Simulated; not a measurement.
# Range of chemical potentials in which rhombohedral LiPF₆ is stable against LiF, PF₅ and the elements

LiPF₆ is the usual conducting salt of lithium-ion batteries. I want to know under which supplies of lithium, phosphorus and fluorine the crystal can exist, because the same limits tell which electrode potentials it could stand in equilibrium. A linear programme over all computed phases gives the limits directly. Here I work them out by hand with only the two parent binaries, LiF and PF₅, and then ask whether any other phase matters.

## Energies used

| quantity | symbol | value | unit | origin |
| --- | --- | --- | --- | --- |
| formation energy of LiPF₆ from the elements, per formula unit | ΔH | −22.35 | eV | computed [1] |
| the same for LiF | ΔH_A | −5.917 | eV | computed [1] |
| the same for PF₅ | ΔH_B | −15.91 | eV | computed [1] |
| temperature | T | 800 | K | chosen condition |
| potential of F at which the widths are compared (middle of the full window) | Δμ_F^mid | −1.643 | eV | chosen condition |

[1] Computed: unnamed code, plane-wave PAW DFT, PBEsol; relaxation of a reference phase for chemical potentials.

Constants: k_B = 8.6173×10⁻⁵ eV/K.

Starting structures for one or more of the runs came from the Crystallography Open Database and the Materials Project. I use 0 K total energies as free energies, leaving out zero-point and thermal terms. That is reasonable for solids but poor for PF₅, which is a gas at room temperature; I return to this below.

## The bounds

In equilibrium with the crystal, the atoms of one formula unit cost as much in the reservoirs as in LiPF₆. With each potential measured from its element,

Δμ_Li + Δμ_P + 6Δμ_F = ΔH

No element precipitates if

Δμ_Li ≤ 0, Δμ_P ≤ 0, Δμ_F ≤ 0

and no binary precipitates if

Δμ_Li + Δμ_F ≤ ΔH_A

Δμ_P + 5Δμ_F ≤ ΔH_B

I hold Δμ_F fixed. The LiF condition is a ceiling for lithium. Putting Δμ_P = ΔH − Δμ_Li − 6Δμ_F into the PF₅ condition gives a floor:

ΔH − ΔH_B − Δμ_F ≤ Δμ_Li ≤ ΔH_A − Δμ_F

Δμ_F drops out of the width, which is the energy released when the binaries combine:

ΔH_r = ΔH − ΔH_A − ΔH_B

ΔH_r = −22.35 + 5.917 + 15.91 = −0.523 eV

w = −ΔH_r = 0.523 eV

## The fluorine-poor end

As Δμ_F falls, the PF₅ edge lets Δμ_P rise until it reaches zero. PF₅ is then reduced to phosphorus:

Δμ_F^B = ΔH_B/5 = −15.91/5 = −3.182 eV

LiF holds its fluorine much more tightly, so its ceiling stays in force. Below Δμ_F^B the floor comes from Δμ_P ≤ 0:

ΔH − 6Δμ_F ≤ Δμ_Li ≤ ΔH_A − Δμ_F

The two sides meet where 5Δμ_F = ΔH − ΔH_A:

Δμ_F^min = (−22.35 + 5.917)/5 = −16.433/5 = −3.287 eV

Δμ_Li = ΔH_A − Δμ_F^min = −5.917 + 3.287 = −2.630 eV

This is the highest lithium potential in the window. The lowest lies on the PF₅ edge at Δμ_F = 0, where Δμ_Li = ΔH − ΔH_B = −22.35 + 15.91 = −6.44 eV. Since an electrode at voltage V against lithium metal sets Δμ_Li = −eV, the crystal's equilibrium range runs from 2.63 to 6.44 V.

## In terms of fluorine pressure

For an ideal F₂ gas, half the molecular potential belongs to each atom:

Δμ_F = ½ k_BT ln p + const(T)

The constant cancels between the two ends of the window, Δμ_F = 0 and Δμ_F^min. At 800 K, k_BT = 8.6173×10⁻⁵ × 800 = 0.06894 eV, and

Δlog₁₀p = −2Δμ_F^min/(k_BT ln 10) = 2 × 3.287/(0.06894 × ln 10) = 41.4

These are decades of an ideal-gas scale, not of attainable pressure: Δμ_F = 0 is set by the F₂ molecule at 0 K and lies many decades above 1 bar at this temperature.

## Do the other phases cut in?

All other computed compounds of these elements (lowest structure of each composition) (computed: unnamed code, plane-wave PAW DFT, PBEsol; relaxation of a reference phase for chemical potentials):

| phase | ΔH per formula unit (eV) | ΔH per atom (eV) |
| --- | --- | --- |
| LiF | −5.917 | −2.959 |
| PF₅ | −15.91 | −2.652 |
| LiP | −1.101 | −0.5505 |
| Li₃P₇ | −3.657 | −0.3657 |
| LiP₅ | −1.318 | −0.2196 |
| LiP₇ | −1.369 | −0.1711 |

The remaining compounds are lithium phosphides. For Li_xP_y to stay away,

xΔμ_Li + yΔμ_P ≤ ΔH(Li_xP_y)

Everywhere in the window Δμ_Li ≤ −2.630 eV and Δμ_P ≤ 0, so the left side is at most −2.630 eV per lithium atom. The most strongly bound phosphide per lithium atom is LiP₇, at −1.369 eV. It misses by about 1.3 eV, and the others miss by more. The listed phosphides therefore do not narrow the window anywhere.

| step | symbol | value | unit |
| --- | --- | --- | --- |
| reaction energy from the two binaries | ΔH_r | −0.523 | eV |
| width of the strip in the chemical potential of Li | w | 0.523 | eV |
| potential of F at which PF₅ is reduced to P | Δμ_F^B | −3.182 | eV |
| F-poor end of the window | Δμ_F^min | −3.287 | eV |
| potential of Li there | Δμ_Li | −2.630 | eV |
| decades of F₂ pressure that the window spans | Δlog_10p | 41.4 | – |

| quantity | by hand | reference | unit | hand value less reference |
| --- | --- | --- | --- | --- |
| F-poor end | −3.287 | −3.286 (a) | eV | −0.0010 |
| width in the potential of Li at the middle | 0.523 | 0.521 (b) | eV | +0.0020 |

(a) Linear programme over all phases of the table and the elements; bounded by P, LiF.

(b) Linear programme over all phases of the table and the elements; bounded by LiF, PF₅.

Both values agree with the linear programme within the rounding of the energies. The programme uses the same energies, so this checks the choice of bounding phases and not the energies themselves.

## Phases absent from the table

Li₃P is absent, but to cut in it would have to be bound by more than 2.6 eV per lithium atom, nearly twice the value of any listed phosphide.

PF₃ is the more serious absence. Its bound would be Δμ_P + 3Δμ_F ≤ ΔH(PF₃). Along the PF₅ edge the left side equals ΔH_B − 2Δμ_F, which grows as fluorine is withdrawn; once Δμ_P = 0 it falls again. Its maximum is therefore at Δμ_F^B, where it equals 3ΔH_B/5, about −9.5 eV. A PF₃ phase below that energy would clip this corner, and one below about −9.9 eV would also move the fluorine-poor end. The middle of the window would be touched only if PF₃ lay below about −13 eV, the value of ΔH_B − 2Δμ_F there.

## What the hit says about LiPF₆

LiPF₆ behaves as an adduct of LiF and PF₅. Its formation energy is large, but nearly all of it is already present in the binaries, and only the narrow strip w belongs to the salt itself. An error of 0.03 eV per atom over eight atoms would change w by about half. One likely source is PF₅, a molecular crystal whose weak cohesion PBEsol describes poorly. In the relaxation its cell swelled by nearly 30 % in volume from the starting structure, which suggests that the cohesion is underestimated. Taken alone, that makes w too wide; I have not separated it from the corresponding error in LiPF₆.

The F₂ reference cancels in w. It also cancels in the upper lithium limit, which belongs to the reaction

LiPF₆ + 5Li → 6LiF + P

It does not cancel in Δμ_F^min: an error of 0.3 eV per fluorine atom would move that end by the same amount, or about four decades at 800 K.

Heat is the stronger limit. Releasing PF₅ as a gas gains entropy, and at 800 K and ordinary pressure that gain outweighs w and closes the strip. This fits the known loss of PF₅ from the salt on moderate heating. The 41.4 decades thus convert the 0 K window into a pressure scale; they do not promise that LiPF₆ survives at 800 K.

So, at 0 K and among the computed phases, LiPF₆ is stable from the elemental fluorine limit down to Δμ_F = −3.287 eV, in a lithium strip 0.523 eV wide that tapers only over roughly the last 0.1 eV in Δμ_F. The window excludes lithium metal, so the salt's survival beside a strongly reducing anode has to be kinetic, helped by the films that form there.

Wall times in the study that this comes from, which may hold more runs than are used here (cutoff 420 eV):

| run | level | formula | atoms | k-mesh | hardware | wall time |
| --- | --- | --- | --- | --- | --- | --- |
| cell relaxation | PBEsol | LiP5 | 24 | 3×4×4 | 1 thread of Arm Neoverse V2, shared host | 6.8 min |
| cell relaxation | PBEsol | LiPF6 | 8 | 7×7×7 | 1 thread of Arm Neoverse V1, shared host | 89 s |
| cell relaxation | PBEsol | PF5 | 12 | 6×6×5 | 1 thread of Intel Xeon Platinum 8488C (Sapphire Rapids), shared host | 2.2 min |
| cell relaxation | PBEsol | LiF | 2 | 11×11×11 | 1 thread of Arm Neoverse V2, shared host | 3.3 s |
| cell relaxation | PBEsol | LiP | 16 | 6×6×3 | 1 thread of Arm Neoverse V2, shared host | 2 min |
| cell relaxation | PBEsol | Li3P7 | 40 | 4×3×3 | 4 threads of Intel Xeon Platinum 8488C (Sapphire Rapids), shared host | 2.6 min |
| cell relaxation | PBEsol | LiP7 | 64 | 3×3×3 | 4 threads of Arm Neoverse V2, shared host | 3 min |
| cell relaxation | PBEsol | Li | 1 | 15×15×15 | 1 thread of Arm Neoverse V2, shared host | 7.3 s |
| cell relaxation | PBEsol | P | 4 | 8×8×6 | 1 thread of Arm Neoverse V2, overloaded host | 2 min |
| relaxation of atoms | PBEsol | F | 2 | 1×1×1 | 1 thread of Arm Neoverse V2, shared host | 45 s |
| relaxation of atoms | LDA | F | 2 | 1×1×1 | 1 thread of Arm Neoverse V2, overloaded host | 37 s |
